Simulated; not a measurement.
# Bi_Mg in MgO (Fm-3m), charge 0

How does the lattice of MgO (Fm-3m) respond to Bi_Mg at charge 0, and which states lie at the filling edge? The model is a cell of 54 host atoms with 1 Mg taken out and 1 Bi put in.

Method: plane-wave PAW DFT, r2SCAN; relaxation and single points of a defect supercell.

### Step 1. The structure

The cell holds 54 atoms: 26 Mg, 27 O and 1 Bi. Its edges and angles: a = 8.925 Å, b = 8.925 Å, c = 8.925 Å, α = 60.0°, β = 60.0°, γ = 60.0°. It derives from MgO (space group Fm-3m). Nearest the centre at fractional (0.667, 0.667, 0.333): Bi51 at 0.00 Å, O28 at 2.10 Å, O44 at 2.10 Å, O32 at 2.10 Å, O34 at 2.10 Å, O46 at 2.10 Å, O50 at 2.10 Å, Mg9 at 2.98 Å.

Known beforehand: the electronic dielectric constant, 3.24, and the static one, 10.37, from a response run on this crystal (DFPT, PBEsol) at that run's own cell.

The cell's shortest repeat is 8.9 Å.

The run is spin-polarised, with the moment locked to 1 μB.

### Step 2. Relaxation, r2SCAN

Each atom starts 0.05 Å or so off its site in a random direction: a symmetric start keeps its symmetry, and would miss off-centre moves and Jahn–Teller distortions. Forces are taken at one point at (¼, ¼, ¼). The electron count is odd, so at least one spin is unpaired; this run locks the moment at 1 μB.

q0_M1.relax/input.yaml reads:

```yaml
crystal:
  lattice:
    - [0.0, 6.31124291, 6.31124291]
    - [6.31124291, 0.0, 6.31124291]
    - [6.31124291, 6.31124291, 0.0]
  atoms:
    - { symbol: Mg, position: [0.0, 0.0, 0.0] }
    - { symbol: O, position: [0.16666667, 0.16666667, 0.16666667] }
    - { symbol: Mg, position: [0.0, 0.0, 0.33333333] }
    - { symbol: O, position: [0.16666667, 0.16666667, 0.5] }
    - { symbol: Mg, position: [0.0, 0.0, 0.66666667] }
    - { symbol: O, position: [0.16666667, 0.16666667, 0.83333333] }
    - { symbol: Mg, position: [0.0, 0.33333333, 0.0] }
    - { symbol: O, position: [0.16666667, 0.5, 0.16666667] }
    - { symbol: Mg, position: [0.0, 0.33333333, 0.33333333] }
    - { symbol: O, position: [0.16666667, 0.5, 0.5] }
    - { symbol: Mg, position: [0.0, 0.33333333, 0.66666667] }
    - { symbol: O, position: [0.16666667, 0.5, 0.83333333] }
    - { symbol: Mg, position: [0.0, 0.66666667, 0.0] }
    - { symbol: O, position: [0.16666667, 0.83333333, 0.16666667] }
    - { symbol: Mg, position: [0.0, 0.66666667, 0.33333333] }
    - { symbol: O, position: [0.16666667, 0.83333333, 0.5] }
    - { symbol: Mg, position: [0.0, 0.66666667, 0.66666667] }
    - { symbol: O, position: [0.16666667, 0.83333333, 0.83333333] }
    - { symbol: Mg, position: [0.33333333, 0.0, 0.0] }
    - { symbol: O, position: [0.5, 0.16666667, 0.16666667] }
    - { symbol: Mg, position: [0.33333333, 0.0, 0.33333333] }
    - { symbol: O, position: [0.5, 0.16666667, 0.5] }
    - { symbol: Mg, position: [0.33333333, 0.0, 0.66666667] }
    - { symbol: O, position: [0.5, 0.16666667, 0.83333333] }
    - { symbol: Mg, position: [0.33333333, 0.33333333, 0.0] }
    - { symbol: O, position: [0.5, 0.5, 0.16666667] }
    - { symbol: Mg, position: [0.33333333, 0.33333333, 0.33333333] }
    - { symbol: O, position: [0.5, 0.5, 0.5] }
    - { symbol: Mg, position: [0.33333333, 0.33333333, 0.66666667] }
    - { symbol: O, position: [0.5, 0.5, 0.83333333] }
    - { symbol: Mg, position: [0.33333333, 0.66666667, 0.0] }
    - { symbol: O, position: [0.5, 0.83333333, 0.16666667] }
    - { symbol: Mg, position: [0.33333333, 0.66666667, 0.33333333] }
    - { symbol: O, position: [0.5, 0.83333333, 0.5] }
    - { symbol: Mg, position: [0.33333333, 0.66666667, 0.66666667] }
    - { symbol: O, position: [0.5, 0.83333333, 0.83333333] }
    - { symbol: Mg, position: [0.66666667, 0.0, 0.0] }
    - { symbol: O, position: [0.83333333, 0.16666667, 0.16666667] }
    - { symbol: Mg, position: [0.66666667, 0.0, 0.33333333] }
    - { symbol: O, position: [0.83333333, 0.16666667, 0.5] }
    - { symbol: Mg, position: [0.66666667, 0.0, 0.66666667] }
    - { symbol: O, position: [0.83333333, 0.16666667, 0.83333333] }
    - { symbol: Mg, position: [0.66666667, 0.33333333, 0.0] }
    - { symbol: O, position: [0.83333333, 0.5, 0.16666667] }
    - { symbol: Mg, position: [0.66666667, 0.33333333, 0.33333333] }
    - { symbol: O, position: [0.83333333, 0.5, 0.5] }
    - { symbol: Mg, position: [0.66666667, 0.33333333, 0.66666667] }
    - { symbol: O, position: [0.83333333, 0.5, 0.83333333] }
    - { symbol: Mg, position: [0.66666667, 0.66666667, 0.0] }
    - { symbol: O, position: [0.83333333, 0.83333333, 0.16666667] }
    - { symbol: Bi, position: [0.66666667, 0.66666667, 0.33333333] }
    - { symbol: O, position: [0.83333333, 0.83333333, 0.5] }
    - { symbol: Mg, position: [0.66666667, 0.66666667, 0.66666667] }
    - { symbol: O, position: [0.83333333, 0.83333333, 0.83333333] }
  host:
    repeats: [3, 3, 3]
    atoms:
      - { symbol: Mg, position: [0.0, 0.0, 0.0] }
      - { symbol: O, position: [0.5, 0.5, 0.5] }
basis:
  ecutwfc: 500
  xc_grid: 2
hamiltonian:
  xc: r2scan
  pseudopotentials: { kind: paw, paw: { folder: soft_1 } }
kpoints:
  mp_grid: { grid: [1, 1, 1], shift: [0.25, 0.25, 0.25] }
magnetization:
  spin_polarized: true
  initial_magnetization: 1
  spin_locking: { lock_magnetization: hard }
scf:
  occupations: { method: fixed }
  max_iter: 100
output:
  forces: true
  charged_corrections:
    epsilon: 3.24
    static_epsilon: 10.37
    defect_position: [0.666667, 0.666667, 0.333333]
relax:
  f_tol: 0.02
  max_steps: 80
  random_displacement: { amplitude: 0.05, seed: 8197 }
checkpoint:
  write: "../q0_M1.relax.run"
  compress: false
  write_wavefunctions: true
  write_every: 100000
```

Run with:

```
> dft run input.yaml --threads 4 --pin off --max-ram 7536MiB --backend cpu --events-out ev --progress --plain --runs-dir out
```

Numbers of over 12 decimals in the logs are rounded to 6 here.

The log of the run:

```text
[... repeated set-up lines and file paths are left out, and long positions are rounded to six places ...]
Warning: This run holds its total moment fixed (magnetization.spin_locking.lock_magnetization: hard) and mixes its density by anderson or broyden (scf.mixing.algorithm, typed or taken by auto). [...]
Engine: dft, aarch64-unknown-linux-gnu
Pseudopotentials: kind: paw
Pseudopotential: Mg, paw, valence charge 10, recommended cutoff 500 eV (meta_gga), soft_1/Mg.paw
Pseudopotential: O, paw, valence charge 6, recommended cutoff 500 eV (meta_gga), soft_1/O.paw
Pseudopotential: Bi, paw, valence charge 15, recommended cutoff 500 eV (meta_gga), soft_1/Bi.paw
Functional definition: r2SCAN
  parameter k0 = 0.174
  parameter k1 = 0.065
  parameter a1 = 4.9479
  exchange = r2scan_x(k0 = k0, k1 = k1, a1 = a1)
  correlation = r2scan_c
Crystal: 54 atoms, lattice volume = 502.776 Å³
Basis set: ecut = 500 eV, 12675 PW (Γ), exchange–correlation on 144×144×144 points (8 copies of the dense FFT grid, shifted against one another)
Bands: 273, of which v1, the nominal top of the filled ones, is band 219 counted from 1 (218 counted from 0)
Symmetry: 1 space group operations
k-points: 1
Non-local potential: Mg, projectors of the file, l = 0: 3, l = 1: 2, l = 2: 1
Non-local potential: O, projectors of the file, l = 0: 2, l = 1: 2, l = 2: 1
Non-local potential: Bi, projectors of the file, l = 0: 2, l = 1: 2, l = 2: 2, l = 3: 1
PAW form: soft (Blöchl's): semilocal exchange-correlation on the pseudo side does not see the compensation charge
PAW frozen core: Mg, regenerated for the run's functional (the file was generated under x = pbe(κ = 0.804, μ = 0.219515), c = pbe(β = 0.066725))
PAW frozen core: O, regenerated for the run's functional (the file was generated under x = pbe(κ = 0.804, μ = 0.219515), c = pbe(β = 0.066725))
PAW frozen core: Bi, regenerated for the run's functional (the file was generated under x = pbe(κ = 0.804, μ = 0.219515), c = pbe(β = 0.066725))
PAW one-centre angular grid: Mg, 302 points (default); XC on 224 Gauss nodes
PAW one-centre angular grid: O, 302 points (default); XC on 160 Gauss nodes
PAW one-centre angular grid: Bi, 590 points (default); XC on 160 Gauss nodes
Initial density: superposition of atomic densities (chi_scale 0.1, normalization cell, long waves kept (reshape's long-wave potential 0.26 eV rms))
Starting moments: Σ|m| = 1 μB on 54 of 54 sites
Initial wavefunctions: pseudopotential atomic-orbital guess
Functional: x = r2scan, c = r2scan; τ floored in thin density (d = 2e-4 eV/Å³)
SCF iter   1: F=—  HF=-77918.810844 eV  |F-HF|=—  |Δ(HF+E_count)|=         —  Δρ=4.22e-2 (↑3.83e-2 ↓4.22e-2)  dr2=2.62e1  dr2_τ=5.43e-1  dr2_m=2.94e-2  M=1.000 μB ∫|m|=1.006 μB  β_m=1.20  ethr=3.10e-3  ⟨swp⟩=4.5  Hψ=1585  notcnv=0  defer=94
preconditioner: auto → Resta (q_TF=auto, 2.665 Å⁻¹)  ε∞=3.0  [insulator: Δε(μ)=1.339 eV  Ē_g=17.581 eV  n_scr=168 (ndim 8)  ℏωp=25.1 eV  f_vac=0.000  ε∞_Penn≈3.0]
spin=Collinear: Resta preconditioning applied to the charge; magnetization (m = ρ↑ − ρ↓) channel mixes plain (no charge-response kernel on spin).
SCF iter   2: F=—  HF=-77922.618374 eV  |F-HF|=—  |Δ(HF+E_count)|=    3.81e0  Δρ=2.84e-2 (↑2.84e-2 ↓2.79e-2)  dr2=1.23e1  dr2_τ=8.40e-2  dr2_m=4.20e-3  M=1.000 μB ∫|m|=1.047 μB  β_m=1.20  ethr=3.10e-3  ⟨swp⟩=3.0  Hψ=1031  notcnv=0  defer=99  κ⁻¹=1.0e0(r=1)
SCF iter   3: F=—  HF=-77925.224796 eV  |F-HF|=—  |Δ(HF+E_count)|=    2.61e0  Δρ=1.03e-2 (↑9.72e-3 ↓1.03e-2)  dr2=1.33e0  dr2_τ=2.46e-2  dr2_m=9.49e-3  M=1.000 μB ∫|m|=1.048 μB  β_m=1.20  ethr=2.82e-3  ⟨swp⟩=3.0  Hψ=927  notcnv=0  defer=102  κ⁻¹=7.8e-2(r=2)
SCF iter   4: F=—  HF=-77926.169178 eV  |F-HF|=—  |Δ(HF+E_count)|=   9.44e-1  Δρ=4.89e-3 (↑4.69e-3 ↓4.89e-3)  dr2=2.33e-1  dr2_τ=4.98e-3  dr2_m=1.69e-3  M=1.000 μB ∫|m|=1.036 μB  β_m=1.20  ethr=3.04e-4  ⟨swp⟩=3.5  Hψ=895  notcnv=0  defer=105  κ⁻¹=9.0e-3(r=3)
SCF iter   5: F=—  HF=-77926.298244 eV  |F-HF|=—  |Δ(HF+E_count)|=   1.29e-1  Δρ=2.02e-3 (↑2.02e-3 ↓1.92e-3)  dr2=4.72e-2  dr2_τ=7.65e-4  dr2_m=1.11e-3  M=1.000 μB ∫|m|=1.033 μB  β_m=1.20  ethr=5.34e-5  ⟨swp⟩=2.5  Hψ=870  notcnv=0  defer=105  κ⁻¹=3.3e-3(r=4)
SCF iter   6: F=—  HF=-77926.326263 eV  |F-HF|=—  |Δ(HF+E_count)|=   2.80e-2  Δρ=7.03e-4 (↑7.03e-4 ↓6.90e-4)  dr2=6.13e-3  dr2_τ=1.01e-4  dr2_m=9.27e-5  M=1.000 μB ∫|m|=1.032 μB  β_m=1.20  ethr=1.08e-5  ⟨swp⟩=2.5  Hψ=892  notcnv=0  defer=105  κ⁻¹=5.9e-4(r=5)
SCF iter   7: F=—  HF=-77926.331075 eV  |F-HF|=—  |Δ(HF+E_count)|=   4.81e-3  Δρ=3.30e-4 (↑3.30e-4 ↓3.30e-4)  dr2=8.74e-4  dr2_τ=2.66e-5  dr2_m=1.03e-5  M=1.000 μB ∫|m|=1.032 μB  β_m=1.20  ethr=1.40e-6  ⟨swp⟩=2.0  Hψ=769  notcnv=0  defer=105  κ⁻¹=8.6e-5(r=6)
SCF iter   8: F=—  HF=-77926.332680 eV  |F-HF|=—  |Δ(HF+E_count)|=   1.61e-3  Δρ=1.79e-4 (↑1.76e-4 ↓1.79e-4)  dr2=2.46e-4  dr2_τ=8.38e-6  dr2_m=8.70e-7  M=1.000 μB ∫|m|=1.031 μB  β_m=1.20  ethr=2.00e-7  ⟨swp⟩=2.0  Hψ=846  notcnv=0  defer=105  κ⁻¹=9.1e-6(r=7)
SCF iter   9: F=—  HF=-77926.333211 eV  |F-HF|=—  |Δ(HF+E_count)|=   5.30e-4  Δρ=5.52e-5 (↑5.42e-5 ↓5.52e-5)  dr2=3.09e-5  dr2_τ=8.24e-7  dr2_m=1.03e-6  M=1.000 μB ∫|m|=1.031 μB  β_m=1.20  ethr=5.62e-8  ⟨swp⟩=2.0  Hψ=886  notcnv=0  defer=105  κ⁻¹=2.4e-6(r=8)
SCF iter  10: F=—  HF=-77926.333258 eV  |F-HF|=—  |Δ(HF+E_count)|=   4.75e-5  Δρ=2.89e-5 (↑2.73e-5 ↓2.89e-5)  dr2=8.81e-6  dr2_τ=1.59e-7  dr2_m=6.66e-8  M=1.000 μB ∫|m|=1.031 μB  β_m=1.20  ethr=2.29e-9  ⟨swp⟩=4.0  Hψ=1430  notcnv=0  κ⁻¹=6.3e-7(r=8)
SCF iter  11: F=-77926.333263 eV  HF=-77926.333263 eV  |F-HF|=2.68e-8  |Δ(HF+E_count)|=   5.07e-6  Δρ=1.40e-5 (↑1.40e-5 ↓1.21e-5)  dr2=1.29e-6  dr2_τ=3.16e-8  dr2_m=3.08e-8  M=1.000 μB ∫|m|=1.031 μB  ethr=2.02e-9  ⟨swp⟩=3.0  Hψ=1220  notcnv=0
SCF 1 converged in 11 iterations: F = -77926.333263 eV  dr2 = 1.29e-6
  greatest PAW one-centre occupation: 1.000 electrons in one spin orbital (limit 2), on the Mg atom at site 20 (counted from 0), in its partial waves of l = 0
relax step   1: F+E_penalty+E_count = -77926.33326314 eV  Δ(F+E_penalty+E_count) = +0.000e0 eV  max|allowed force component| = 5.418e0 eV/Å  Δτ_max = 0.0000 Å  (11 SCF iters, dr2 threshold 1.00e-5 eV, accepted)
[... the SCF cycles and remarks between the steps are left out from here to the last step ...]
relax step   2: F+E_penalty+E_count = -77929.47221900 eV  Δ(F+E_penalty+E_count) = -3.139e0 eV  max|allowed force component| = 1.798e0 eV/Å  Δτ_max = 0.1697 Å  (9 SCF iters, dr2 threshold 1.00e-4 eV, accepted)
relax step   3: F+E_penalty+E_count = -77930.03375330 eV  Δ(F+E_penalty+E_count) = -5.615e-1 eV  max|allowed force component| = 1.123e0 eV/Å  Δτ_max = 0.2000 Å  (8 SCF iters, dr2 threshold 1.00e-4 eV, accepted)
relax step   4: F+E_penalty+E_count = -77930.35175171 eV  Δ(F+E_penalty+E_count) = -3.180e-1 eV  max|allowed force component| = 3.041e-1 eV/Å  Δτ_max = 0.0774 Å  (6 SCF iters, dr2 threshold 1.00e-4 eV, accepted)
relax step   5: F+E_penalty+E_count = -77929.87187048 eV  Δ(F+E_penalty+E_count) = +4.799e-1 eV  max|allowed force component| = 1.520e0 eV/Å  Δτ_max = 0.2000 Å  (9 SCF iters, dr2 threshold 6.78e-6 eV, rejected (line search))
relax step   6: F+E_penalty+E_count = -77930.39748828 eV  Δ(F+E_penalty+E_count) = -4.574e-2 eV  max|allowed force component| = 3.912e-2 eV/Å  Δτ_max = 0.0340 Å  (11 SCF iters, accepted)
SCF iter   1: F=—  HF=-77930.398289 eV  |F-HF|=—  |Δ(HF+E_count)|=         —  Δρ=2.13e-4 (↑2.00e-4 ↓2.13e-4)  dr2=5.58e-4  dr2_τ=1.10e-3  dr2_m=3.64e-6  M=1.000 μB ∫|m|=1.109 μB  β_m=1.20  ethr=1.02e-6  ⟨swp⟩=5.0  Hψ=975  notcnv=0  defer=105
SCF iter   2: F=—  HF=-77930.398304 eV  |F-HF|=—  |Δ(HF+E_count)|=   1.49e-5  Δρ=1.51e-4 (↑1.51e-4 ↓1.48e-4)  dr2=2.95e-4  dr2_τ=5.09e-6  dr2_m=1.09e-7  M=1.000 μB ∫|m|=1.109 μB  β_m=1.20  ethr=1.28e-7  ⟨swp⟩=2.0  Hψ=805  notcnv=0  defer=105  κ⁻¹=1.0e0(r=1)
SCF iter   3: F=—  HF=-77930.398334 eV  |F-HF|=—  |Δ(HF+E_count)|=   3.01e-5  Δρ=7.55e-5 (↑7.30e-5 ↓7.55e-5)  dr2=7.13e-5  dr2_τ=1.32e-6  dr2_m=9.30e-8  M=1.000 μB ∫|m|=1.109 μB  β_m=1.20  ethr=6.74e-8  ⟨swp⟩=2.5  Hψ=862  notcnv=0  defer=97  κ⁻¹=7.0e-2(r=2)
SCF iter   4: F=—  HF=-77930.398924 eV  |F-HF|=—  |Δ(HF+E_count)|=   5.90e-4  Δρ=1.91e-5 (↑1.81e-5 ↓1.91e-5)  dr2=4.48e-6  dr2_τ=6.04e-8  dr2_m=2.68e-8  M=1.000 μB ∫|m|=1.109 μB  β_m=1.20  ethr=1.63e-8  ⟨swp⟩=2.0  Hψ=881  notcnv=0  defer=97  κ⁻¹=2.3e-3(r=3)
SCF iter   5: F=—  HF=-77930.398926 eV  |F-HF|=—  |Δ(HF+E_count)|=   1.98e-6  Δρ=1.04e-5 (↑1.04e-5 ↓8.64e-6)  dr2=9.03e-7  dr2_τ=1.46e-8  dr2_m=1.87e-8  M=1.000 μB ∫|m|=1.109 μB  β_m=1.20  ethr=1.03e-9  ⟨swp⟩=2.0  Hψ=777  notcnv=0  defer=97  κ⁻¹=4.9e-4(r=4)
SCF iter   6: F=—  HF=-77930.398926 eV  |F-HF|=—  |Δ(HF+E_count)|=   3.90e-7  Δρ=6.09e-6 (↑5.10e-6 ↓6.09e-6)  dr2=2.93e-7  dr2_τ=5.79e-9  dr2_m=4.25e-9  M=1.000 μB ∫|m|=1.109 μB  β_m=1.20  ethr=2.07e-10  ⟨swp⟩=2.0  Hψ=678  notcnv=0  defer=97  κ⁻¹=1.3e-4(r=5)
SCF iter   7: F=-77930.398926 eV  HF=-77930.398926 eV  |F-HF|=2.11e-8  |Δ(HF+E_count)|=   1.63e-7  Δρ=1.83e-6 (↑1.83e-6 ↓1.62e-6)  dr2=3.06e-8  dr2_τ=8.28e-10  dr2_m=4.11e-10  M=1.000 μB ∫|m|=1.109 μB  ethr=2.29e-11  ⟨swp⟩=4.0  Hψ=1548  notcnv=0
SCF 7 converged in 7 iterations: F = -77930.398926 eV  dr2 = 3.06e-8
relax step   7: F+E_penalty+E_count = -77930.39892649 eV  Δ(F+E_penalty+E_count) = -1.438e-3 eV  max|allowed force component| = 1.854e-2 eV/Å  Δτ_max = 0.0034 Å  (7 SCF iters, accepted)
NSCF: frozen V_eff on 1 k-points
the band table was solved once a step of the walk had ended and its energy, with any forces and stress, was formed, with the checks that follow a solve (2244 applications of the Hamiltonian). They found nothing against the state; [...]
iter 1 solved again at ethr=7.00e-12 eV; its pass at ethr=3.10e-3 eV (dr2=3.06e-8 eV) is discarded
SCF iter   1: F=—  HF=-77930.398926 eV  |F-HF|=—  |Δ(HF+E_count)|=         —  Δρ=1.83e-6 (↑1.83e-6 ↓1.62e-6)  dr2=3.06e-8  dr2_τ=8.27e-10  dr2_m=4.11e-10  M=1.000 μB ∫|m|=1.109 μB  β_m=1.20  ethr=7.00e-12  ⟨swp⟩=1.0  Hψ=1516  notcnv=0
SCF iter   2: F=-77930.398926 eV  HF=-77930.398926 eV  |F-HF|=1.28e-8  |Δ(HF+E_count)|=   1.17e-8  Δρ=1.28e-6 (↑1.23e-6 ↓1.28e-6)  dr2=1.68e-8  dr2_τ=4.18e-10  dr2_m=2.13e-11  M=1.000 μB ∫|m|=1.109 μB  ethr=7.00e-12  ⟨swp⟩=2.5  Hψ=1024  notcnv=0
SCF 8 converged in 2 iterations: F = -77930.398926 eV  dr2 = 1.68e-8
NSCF: frozen V_eff on 1 k-points
the band table was solved once a step of the walk had ended and its energy, with any forces and stress, was formed, with the checks that follow a solve (1592 applications of the Hamiltonian). They found nothing against the state; [...]
SCF converged after 2 iterations
Stability not checked: this state was not tested for a lower state beside it, because the mixer in use, unlike msr1, does not test its closes by its own steps (another_mixer; see scf.mixing.algorithm and scf.lower_state_search)
Magnetization: 1.0000 μB (219.0000 up, 218.0000 down)
Absolute magnetization: 1.1132 μB (∫|ρ↑−ρ↓|, with the PAW one-centre terms)
Spin contamination: 0.0041 ħ² per cell (⟨S²⟩ above its minimum at these occupations)
Per-site moments (μB) at R_I (Å): [(0.00119394, 0.800295), (0.00113198, 0.848910), (0.000324533, 0.864341), [... 51 left out ...]
Free energy (F): -77930.398926 eV
Harris-Foulkes:  -77930.398926 eV  (|F-HF|=1.28e-8)
Internal energy: -77930.398926 eV  (E = F + TS)
E sigma→0 (E₀):  -77930.398926 eV
Fermi energy:    13.128230 (↑ 13.128230, ↓ 9.605297) eV
--- Per-component energies (eV) ---
  E_band       = -7986.009910
  E_kinetic    = 6811.508548
  E_local      = -44912.042873  (includes V_loc(G=0)·N_el)
  E_nonlocal   = 6878.517193
  E_hartree    = 14981.639524
  E_xc         = -2789.838715
  E_vxc        = -3956.240137  (∫ρ·V_xc dr)
  E_paw        = -23049.830133  (= ΣΔE_a)
  E_vpaw       = -3022.933136  (= ΣTr[D̂ρ^β])
  E_aug_tail   = 0.007636  (compensation charges beyond the density's cutoff)
  E_vtau       = 251.894243  (kinetic-family band-sum trace: ∫τ·v_τ [+ j·A + Jᵃ·Aᵃ] dr)
  E_ewald      = -35849.691648
  E_core_change = -0.668458  (= ΣΔE_core)
  E_smearing   = -0.000000  (= −TS)
  E_closure    = 0.000000  (closes the sum)
  Σ components = -77930.398926   (vs F -77930.398926, Δ=0.00e0)
--- Forces (eV/Å), atoms counted from 1 ---
  atom   1  Mg    -0.00041630     0.00720007    -0.00278912
  atom   2  O     -0.00808071    -0.00315369    -0.00190509
  [... 25 atoms left out ...]
  atom  28  O     -0.01506422    -0.00292538    -0.01206365
  [... 3 atoms left out ...]
  atom  32  O     -0.00947263    -0.00956475    -0.00581933
  [... 1 atom left out ...]
  atom  34  O      0.01843808     0.00749796     0.01492387
  atom  35  Mg    -0.00199252    -0.00058341    -0.00171015
  [... 8 atoms left out ...]
  atom  44  O     -0.01262103     0.00145363    -0.00644885
  [... 1 atom left out ...]
  atom  46  O      0.00656294     0.00615821     0.00094404
  atom  47  Mg     0.00300286     0.00239293     0.00341811
  [... 2 atoms left out ...]
  atom  50  O      0.01370378    -0.00004948     0.00606431
  atom  51  Bi    -0.01155302     0.00148749     0.00458535
  [... 1 atom left out ...]
  atom  53  Mg     0.00554716     0.00178478     0.00591530
  [... 1 atom left out ...]
  max |Σ_I F_I| component: 1.10e-2 eV/Å
--- Band table (eV) ---
  k-point 0 ↑: bands = ["-66.8826", "-66.8809", "-66.8800", "-66.8793", [... 265 left out ...] "21.8345", "21.8374", "21.9154", "22.1113"]
  k-point 0 ↓: bands = ["-66.8809", "-66.8791", "-66.8782", "-66.8775", [... 265 left out ...] "21.8650", "21.8681", "21.9226", "22.1292"]
--- Relaxed structure (7 steps of the walk, 6 accepted, 0 SCFs on fresh bases) ---
  F+E_penalty+E_count = -77930.39892649 eV   max|allowed force component| = 1.854e-2 eV/Å
  atoms:
    - { symbol: Mg, position: [0.003857, 0.003596, -0.005051] }
    - { symbol: O, position: [0.167019, 0.166739, 0.165717] }
    [... 25 atoms left out ...]
    - { symbol: O, position: [0.483684, 0.483937, 0.528506] }
    [... 3 atoms left out ...]
    - { symbol: O, position: [0.484004, 0.862221, 0.149812] }
    [... 1 atom left out ...]
    - { symbol: O, position: [0.471363, 0.849823, 0.516228] }
    - { symbol: Mg, position: [0.325728, 0.666875, 0.674280] }
    [... 8 atoms left out ...]
    - { symbol: O, position: [0.862529, 0.483917, 0.149503] }
    [... 1 atom left out ...]
    - { symbol: O, position: [0.850380, 0.471463, 0.515953] }
    - { symbol: Mg, position: [0.667093, 0.325591, 0.674106] }
    [... 2 atoms left out ...]
    - { symbol: O, position: [0.850665, 0.849794, 0.137215] }
    - { symbol: Bi, position: [0.667094, 0.666970, 0.333060] }
    [... 1 atom left out ...]
    - { symbol: Mg, position: [0.666543, 0.666145, 0.669713] }
    [... 1 atom left out ...]
```

Elapsed: 3.6 min, on 4 threads of Arm Neoverse V1, shared host; peak memory 2.5 GiB.

(Continued in part 2 of 2.)

[Logs are printed without paths, hosts, clocks, repeated set-up lines and the standing remarks that a program may print on its own settings, such as how far it seeks lower states.]

[Hosts, paths, dates, database ids (printed as entryN), source tags and the programs' standing remarks are cut or masked in the printed files.]

[A defect's name tells the site on which it was built; relaxed atoms can leave that site.]

[For some hosts the program warned that the k-mesh of the response run may be too coarse for force constants and the static dielectric constant; such warnings are not shown here.]
